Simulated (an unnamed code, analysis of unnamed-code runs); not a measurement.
**A hop of P in CdP2 (Pna2_1), charge +1**

Wanted: path and barrier of a jump of P in CdP2 (Pna2_1) at charge +1. The case: V_P hop (3.6 Å), in a cell of 72 host atoms with 1 P taken out.

Calculated with the unnamed code; plane-wave PAW DFT, PBEsol; nudged elastic band between two relaxed defect structures at fixed charge in a uniform background.

**1. Starting point**

The cell holds 71 atoms: 24 Cd and 47 P. Its edges and angles: a = 11.234 Å, b = 11.234 Å, c = 15.470 Å, α = 90.0°, β = 90.0°, γ = 122.7°. It derives from CdP2 (space group Pna2_1). Nearest the centre at fractional (0.249, 0.250, 0.551): P37 at 1.26 Å, P42 at 1.78 Å, P62 at 2.61 Å, Cd32 at 2.68 Å, P39 at 3.12 Å, Cd30 at 3.34 Å, Cd27 at 3.49 Å, Cd31 at 3.60 Å. The cell carries charge +1.

The cell's shortest repeat is 10.8 Å.

**2. Relaxation of the start point, charge +1**

A barrier is counted from a minimum, so both ends are relaxed first. Small random displacements break the symmetry of the ideal sites, so that the defect can distort if it gains by it. The charge of +1 is set by the electron count, and a uniform background keeps the cell neutral.

qp1.start/input.yaml reads:

```yaml
crystal:
  lattice:
    - [9.85872905, 5.38505584, 0.0]
    - [-9.85872905, 5.38505584, 0.0]
    - [0.0, 0.0, 15.46973576]
  atoms:
    - { symbol: Cd, position: [0.37345677, 0.02584606, 0.08246477] }
    - { symbol: Cd, position: [0.87345677, 0.52584606, 0.08246477] }
    - { symbol: Cd, position: [0.12654323, 0.47415394, 0.24913144] }
    - { symbol: Cd, position: [0.62654323, 0.97415394, 0.24913144] }
    - { symbol: Cd, position: [0.47415394, 0.62654323, 0.08246477] }
    - { symbol: Cd, position: [0.97415394, 0.12654323, 0.08246477] }
    - { symbol: Cd, position: [0.02584606, 0.87345677, 0.24913144] }
    - { symbol: Cd, position: [0.52584606, 0.37345677, 0.24913144] }
    - { symbol: P, position: [0.36766131, 0.86131821, 0.19911451] }
    - { symbol: P, position: [0.86766131, 0.36131821, 0.19911451] }
    - { symbol: P, position: [0.13233869, 0.63868179, 0.03244785] }
    - { symbol: P, position: [0.63233869, 0.13868179, 0.03244785] }
    - { symbol: P, position: [0.13868179, 0.13233869, 0.19911451] }
    - { symbol: P, position: [0.63868179, 0.63233869, 0.19911451] }
    - { symbol: P, position: [0.36131821, 0.36766131, 0.03244785] }
    - { symbol: P, position: [0.86131821, 0.86766131, 0.03244785] }
    - { symbol: P, position: [0.34095011, 0.21968677, 0.13418772] }
    - { symbol: P, position: [0.84095011, 0.71968677, 0.13418772] }
    - { symbol: P, position: [0.15904989, 0.28031323, 0.30085438] }
    - { symbol: P, position: [0.65904989, 0.78031323, 0.30085438] }
    - { symbol: P, position: [0.28031323, 0.65904989, 0.13418772] }
    - { symbol: P, position: [0.78031323, 0.15904989, 0.13418772] }
    - { symbol: P, position: [0.21968677, 0.84095011, 0.30085438] }
    - { symbol: P, position: [0.71968677, 0.34095011, 0.30085438] }
    - { symbol: Cd, position: [0.37345677, 0.02584606, 0.4157981] }
    - { symbol: Cd, position: [0.87345677, 0.52584606, 0.4157981] }
    - { symbol: Cd, position: [0.12654323, 0.47415394, 0.58246477] }
    - { symbol: Cd, position: [0.62654323, 0.97415394, 0.58246477] }
    - { symbol: Cd, position: [0.47415394, 0.62654323, 0.4157981] }
    - { symbol: Cd, position: [0.97415394, 0.12654323, 0.4157981] }
    - { symbol: Cd, position: [0.02584606, 0.87345677, 0.58246477] }
    - { symbol: Cd, position: [0.52584606, 0.37345677, 0.58246477] }
    - { symbol: P, position: [0.36766131, 0.86131821, 0.53244785] }
    - { symbol: P, position: [0.86766131, 0.36131821, 0.53244785] }
    - { symbol: P, position: [0.13233869, 0.63868179, 0.36578118] }
    - { symbol: P, position: [0.63233869, 0.13868179, 0.36578118] }
    - { symbol: P, position: [0.13868179, 0.13233869, 0.53244785] }
    - { symbol: P, position: [0.63868179, 0.63233869, 0.53244785] }
    - { symbol: P, position: [0.36131821, 0.36766131, 0.36578118] }
    - { symbol: P, position: [0.86131821, 0.86766131, 0.36578118] }
    - { symbol: P, position: [0.84095011, 0.71968677, 0.46752105] }
    - { symbol: P, position: [0.15904989, 0.28031323, 0.63418772] }
    - { symbol: P, position: [0.65904989, 0.78031323, 0.63418772] }
    - { symbol: P, position: [0.28031323, 0.65904989, 0.46752105] }
    - { symbol: P, position: [0.78031323, 0.15904989, 0.46752105] }
    - { symbol: P, position: [0.21968677, 0.84095011, 0.63418772] }
    - { symbol: P, position: [0.71968677, 0.34095011, 0.63418772] }
    - { symbol: Cd, position: [0.37345677, 0.02584606, 0.74913144] }
    - { symbol: Cd, position: [0.87345677, 0.52584606, 0.74913144] }
    - { symbol: Cd, position: [0.12654323, 0.47415394, 0.9157981] }
    - { symbol: Cd, position: [0.62654323, 0.97415394, 0.9157981] }
    - { symbol: Cd, position: [0.47415394, 0.62654323, 0.74913144] }
    - { symbol: Cd, position: [0.97415394, 0.12654323, 0.74913144] }
    - { symbol: Cd, position: [0.02584606, 0.87345677, 0.9157981] }
    - { symbol: Cd, position: [0.52584606, 0.37345677, 0.9157981] }
    - { symbol: P, position: [0.36766131, 0.86131821, 0.86578118] }
    - { symbol: P, position: [0.86766131, 0.36131821, 0.86578118] }
    - { symbol: P, position: [0.13233869, 0.63868179, 0.69911451] }
    - { symbol: P, position: [0.63233869, 0.13868179, 0.69911451] }
    - { symbol: P, position: [0.13868179, 0.13233869, 0.86578118] }
    - { symbol: P, position: [0.63868179, 0.63233869, 0.86578118] }
    - { symbol: P, position: [0.36131821, 0.36766131, 0.69911451] }
    - { symbol: P, position: [0.86131821, 0.86766131, 0.69911451] }
    - { symbol: P, position: [0.34095011, 0.21968677, 0.80085438] }
    - { symbol: P, position: [0.84095011, 0.71968677, 0.80085438] }
    - { symbol: P, position: [0.15904989, 0.28031323, 0.96752105] }
    - { symbol: P, position: [0.65904989, 0.78031323, 0.96752105] }
    - { symbol: P, position: [0.28031323, 0.65904989, 0.80085438] }
    - { symbol: P, position: [0.78031323, 0.15904989, 0.80085438] }
    - { symbol: P, position: [0.21968677, 0.84095011, 0.96752105] }
    - { symbol: P, position: [0.71968677, 0.34095011, 0.96752105] }
total_charge: 1
basis:
  ecutwfc: 420
  xc_grid: 2
hamiltonian:
  xc: pbesol
kpoints:
  mp_grid: { grid: [1, 1, 1], shift: [0.25, 0.25, 0.25] }
scf:
  occupations: { method: fixed }
  max_iter: 100
output:
  forces: true
relax:
  f_tol: 0.02
  max_steps: 70
  random_displacement: { amplitude: 0.03, seed: 842 }
```

Command:

```bash
$ dft run input.yaml --threads 32 --pin off --max-ram 84787MiB --backend cuda --events-out ev --progress --plain --runs-dir out --max-vram 78GiB
```

The program printed:

```text
[... repeated set-up lines and file paths are left out, and long positions are rounded to six places ...]
[...]
Engine: dft, aarch64-unknown-linux-gnu
[...]
Pseudopotential: Cd, paw, valence charge 20, recommended cutoff 420 eV (normal), Cd.paw
Pseudopotential: P, paw, valence charge 5, recommended cutoff 420 eV (normal), P.paw
Functional definition: PBEsol
[...]
Crystal: 71 atoms, lattice volume = 1642.571 Å³
Basis set: ecut = 420 eV, 32099 PW (Γ), exchange–correlation on 160×160×216 points (8 copies of the dense FFT grid, shifted against one another)
Bands: 429, of which v1, the nominal top of the filled ones, is band 357 counted from 1 (356 counted from 0)
[...]
k-points: 1
[...]
SCF iter   2: F=—  HF=-231212.876295 eV  |F-HF|=—  |Δ(HF+E_count)|=   4.94e-1  Δρ=2.53e-3  dr2=2.00e-1  ethr=3.59e-4  ⟨swp⟩=3.0  Hψ=552  notcnv=0  defer=70
[...]
SCF iter   8: F=-231212.845436 eV  HF=-231212.845433 eV  |F-HF|=2.80e-6  |Δ(HF+E_count)|=   3.39e-5  Δρ=1.15e-5  dr2=4.01e-6  ethr=1.40e-9  ⟨swp⟩=5.0  Hψ=1385  notcnv=0
SCF 1 converged in 8 iterations: F = -231212.845436 eV  dr2 = 4.01e-6
[...]
relax step   1: F+E_penalty+E_count = -231212.84543563 eV  Δ(F+E_penalty+E_count) = +0.000e0 eV  max|allowed force component| = 8.433e-1 eV/Å  Δτ_max = 0.0000 Å  (8 SCF iters, dr2 threshold 1.00e-5 eV [...]
[... the SCF cycles and remarks between the steps are left out from here to the last step ...]
relax step   9: F+E_penalty+E_count = -231214.16119829 eV  Δ(F+E_penalty+E_count) = -3.491e-3 eV  max|allowed force component| = 6.745e-2 eV/Å  Δτ_max = 0.1000 Å  (8 SCF iters, accepted)
relax step  10: F+E_penalty+E_count = -231214.16646225 eV  Δ(F+E_penalty+E_count) = -5.264e-3 eV  max|allowed force component| = 4.259e-2 eV/Å  Δτ_max = 0.0230 Å  (6 SCF iters, dr2 threshold 4.24e-7 e [...]
[...]
relax step  15: F+E_penalty+E_count = -231214.18315795 eV  Δ(F+E_penalty+E_count) = -7.452e-4 eV  max|allowed force component| = 5.011e-3 eV/Å  Δτ_max = 0.0072 Å  (5 SCF iters, accepted)
[...]
```

Elapsed: 9 s, on 1 × NVIDIA GB200 with 32 threads of Arm Neoverse V2, shared host; peak memory 1.5 GiB.

Step by step:

| step | energy less that of the first step (eV) | largest force component (eV/Å) |
| --- | --- | --- |
| 1 | 0.0000 | 0.8433 |
| 2 | -0.6007 | 0.5502 |
| 3 | -0.8855 | 0.5575 |
| 4 | -1.1701 | 0.3790 |
| 5 | -1.1876 | 1.0360 |
| 6 | -1.2875 | 0.2139 |
| 7 | -1.2600 | 0.3155 |
| 8 | -1.3123 | 0.0653 |
| 9 | -1.3158 | 0.0674 |
| 10 | -1.3210 | 0.0426 |
| 11 | -1.3314 | 0.0593 |
| 12 | -1.3349 | 0.0442 |
| 13 | -1.3369 | 0.0225 |
| 14 | -1.3370 | 0.0284 |
| 15 | -1.3377 | 0.0050 |

Relaxation step 7 was tried and not accepted.

The atoms that moved most (Å, from the sites as typed, ahead of the random displacement, the mean shift of all atoms taken out):

| atom | dx | dy | dz | length |
| --- | --- | --- | --- | --- |
| P37 | 0.353 | 0.666 | -0.730 | 1.049 |
| P42 | 0.359 | 0.060 | -0.405 | 0.545 |
| Cd32 | 0.048 | 0.369 | 0.362 | 0.520 |
| P39 | -0.047 | -0.296 | 0.234 | 0.380 |
| Cd31 | 0.222 | -0.266 | 0.043 | 0.349 |
| Cd25 | -0.242 | 0.008 | 0.187 | 0.306 |
| Cd53 | 0.072 | 0.089 | -0.221 | 0.249 |
| Cd8 | -0.066 | -0.122 | 0.148 | 0.203 |

Neighbours of P42 at the end:

| atom | distance (Å) |
| --- | --- |
| P62 | 2.190 |
| P37 | 2.294 |
| Cd27 | 2.588 |
| Cd53 | 2.725 |
| Cd30 | 3.643 |
| P64 | 3.647 |
| Cd32 | 3.668 |
| P39 | 3.784 |

Among the atoms that came to bonding distance: P39–P37 2.27 Å (from 3.57).

Read from the output:

```
free energy                                                                                       : -231214.1832 eV
r.m.s. move of the farther half of the atoms                                                      : 0.06180 Å
largest move from the ideal geometry of this structure, a common shift of the far atoms taken out : 1.088 Å
```

The relaxation gained 1.338 eV and ended with a largest force component of 0.0050 eV/Å.

**3. Relaxation of the end point, charge +1**

The end point is relaxed in the same cell and settings, so that the two energies compare. Atoms more than 3.2 Å from the middle of the hop start where the first relaxation left them, the nearer ones on or close to their ideal places, with small random displacements.

qp1.end/input.yaml reads:

```yaml
crystal:
  lattice:
    - [9.85872905, 5.38505584, 0.0]
    - [-9.85872905, 5.38505584, 0.0]
    - [0.0, 0.0, 15.46973576]
  atoms:
    - { symbol: Cd, position: [0.37524022, 0.03048816, 0.08120913] }
    - { symbol: Cd, position: [0.87158222, 0.524431, 0.0811826] }
[... 22 atom lines left out ...]
    - { symbol: Cd, position: [0.3638292, 0.03880701, 0.42689627] }
[... 1 atom line left out ...]
    - { symbol: Cd, position: [0.13848886, 0.46629244, 0.57852367] }
[... 1 atom line left out ...]
    - { symbol: Cd, position: [0.46345407, 0.61305947, 0.41370862] }
    - { symbol: Cd, position: [0.97445685, 0.12264861, 0.41101738] }
    - { symbol: Cd, position: [0.01425627, 0.83747672, 0.58428336] }
    - { symbol: Cd, position: [0.52584606, 0.37345677, 0.58246477] }
[... 4 atom lines left out ...]
    - { symbol: P, position: [0.13868179, 0.13233869, 0.53244785] }
[... 1 atom line left out ...]
    - { symbol: P, position: [0.36131821, 0.36766131, 0.36578118] }
[... 2 atom lines left out ...]
    - { symbol: P, position: [0.339262, 0.220089, 0.467147] }
[... 10 atom lines left out ...]
    - { symbol: Cd, position: [0.98796041, 0.13110834, 0.73384628] }
[... 8 atom lines left out ...]
    - { symbol: P, position: [0.36131821, 0.36766131, 0.69911451] }
[... 1 atom line left out ...]
    - { symbol: P, position: [0.34456471, 0.22187075, 0.79890473] }
[... 6 atom lines left out ...]
    - { symbol: P, position: [0.72180441, 0.33752777, 0.96581315] }
total_charge: 1
basis:
  ecutwfc: 420
  xc_grid: 2
hamiltonian:
  xc: pbesol
kpoints:
  mp_grid: { grid: [1, 1, 1], shift: [0.25, 0.25, 0.25] }
scf:
  occupations: { method: fixed }
  max_iter: 100
output:
  forces: true
relax:
  f_tol: 0.02
  max_steps: 70
  random_displacement: { amplitude: 0.01, seed: 842 }
```

The program printed:

```text
[...]
Crystal: 71 atoms, lattice volume = 1642.571 Å³
Basis set: ecut = 420 eV, 32099 PW (Γ), exchange–correlation on 160×160×216 points (8 copies of the dense FFT grid, shifted against one another)
Bands: 429, of which v1, the nominal top of the filled ones, is band 357 counted from 1 (356 counted from 0)
[...]
k-points: 1
[...]
SCF iter   2: F=—  HF=-231212.306058 eV  |F-HF|=—  |Δ(HF+E_count)|=   5.19e-1  Δρ=2.58e-3  dr2=2.06e-1  ethr=3.81e-4  ⟨swp⟩=3.0  Hψ=553  notcnv=0  defer=70
[...]
SCF iter   8: F=-231212.274370 eV  HF=-231212.274367 eV  |F-HF|=2.49e-6  |Δ(HF+E_count)|=   3.07e-5  Δρ=1.05e-5  dr2=3.44e-6  ethr=1.40e-9  ⟨swp⟩=5.0  Hψ=1391  notcnv=0
SCF 1 converged in 8 iterations: F = -231212.274370 eV  dr2 = 3.44e-6
[...]
relax step   1: F+E_penalty+E_count = -231212.27436987 eV  Δ(F+E_penalty+E_count) = +0.000e0 eV  max|allowed force component| = 2.318e0 eV/Å  Δτ_max = 0.0000 Å  (8 SCF iters, dr2 threshold 1.00e-5 eV, [...]
[...]
relax step   9: F+E_penalty+E_count = -231214.16763457 eV  Δ(F+E_penalty+E_count) = -2.947e-3 eV  max|allowed force component| = 8.375e-2 eV/Å  Δτ_max = 0.0621 Å  (7 SCF iters, accepted)
[...]
relax step  14: F+E_penalty+E_count = -231214.18994917 eV  Δ(F+E_penalty+E_count) = -2.037e-3 eV  max|allowed force component| = 1.714e-2 eV/Å  Δτ_max = 0.0455 Å  (7 SCF iters, accepted)
[...]
```

Elapsed: 9.6 s, on 1 × NVIDIA GB200 with 32 threads; peak memory 1.4 GiB.

Step by step:

| step | energy less that of the first step (eV) | largest force component (eV/Å) |
| --- | --- | --- |
| 1 | 0.0000 | 2.3182 |
| 2 | -0.9579 | 0.7307 |
| 3 | -1.3681 | 0.3917 |
| 4 | -1.6845 | 0.3390 |
| 5 | -1.7191 | 1.1455 |
| 6 | -1.8713 | 0.1846 |
| 7 | -1.8502 | 0.2452 |
| 8 | -1.8903 | 0.0291 |
| 9 | -1.8933 | 0.0838 |
| 10 | -1.9028 | 0.1319 |
| 11 | -1.8971 | 0.1366 |
| 12 | -1.9135 | 0.0315 |
| 13 | -1.9086 | 0.0784 |
| 14 | -1.9156 | 0.0171 |

Relaxation steps 7, 11, 13 were tried and not accepted.

The atoms that moved most (Å, from the sites as typed, ahead of the random displacement):

| atom | dx | dy | dz | length |
| --- | --- | --- | --- | --- |
| P62 | -0.357 | -0.685 | -0.739 | 1.069 |
| Cd53 | -0.128 | -0.465 | 0.595 | 0.766 |
| P64 | -0.366 | -0.100 | -0.385 | 0.541 |
| Cd31 | -0.240 | 0.391 | -0.049 | 0.462 |
| Cd25 | 0.348 | -0.029 | -0.194 | 0.399 |
| P37 | 0.060 | 0.291 | 0.226 | 0.373 |
| Cd52 | -0.239 | 0.259 | 0.027 | 0.353 |
| P69 | -0.239 | -0.129 | 0.073 | 0.281 |

Neighbours of P42 at the end:

| atom | distance (Å) |
| --- | --- |
| P37 | 2.185 |
| P39 | 2.201 |
| Cd25 | 2.520 |
| Cd32 | 2.569 |
| P62 | 3.398 |
| P19 | 3.550 |
| Cd30 | 3.677 |
| Cd8 | 3.813 |

Among the atoms that came to bonding distance: P62–P37 2.26 Å (from 3.57).

This step gave:

```
free energy                                                                                       : -231214.1899 eV
r.m.s. move of the farther half of the atoms                                                      : 0.07595 Å
largest move from the ideal geometry of this structure, a common shift of the far atoms taken out : 1.058 Å
```

The relaxation gained 1.916 eV and ended with a largest force component of 0.017 eV/Å. The end lies 0.007 eV below the start.

(Continued in part 2 of 2.)

[Logs are printed without paths, hosts, clocks, repeated set-up lines and the standing remarks that a program may print on its own settings, such as how far it seeks lower states.]

[Hosts, paths, dates, database ids (printed as entryN), source tags and the programs' standing remarks are cut or masked in the printed files.]
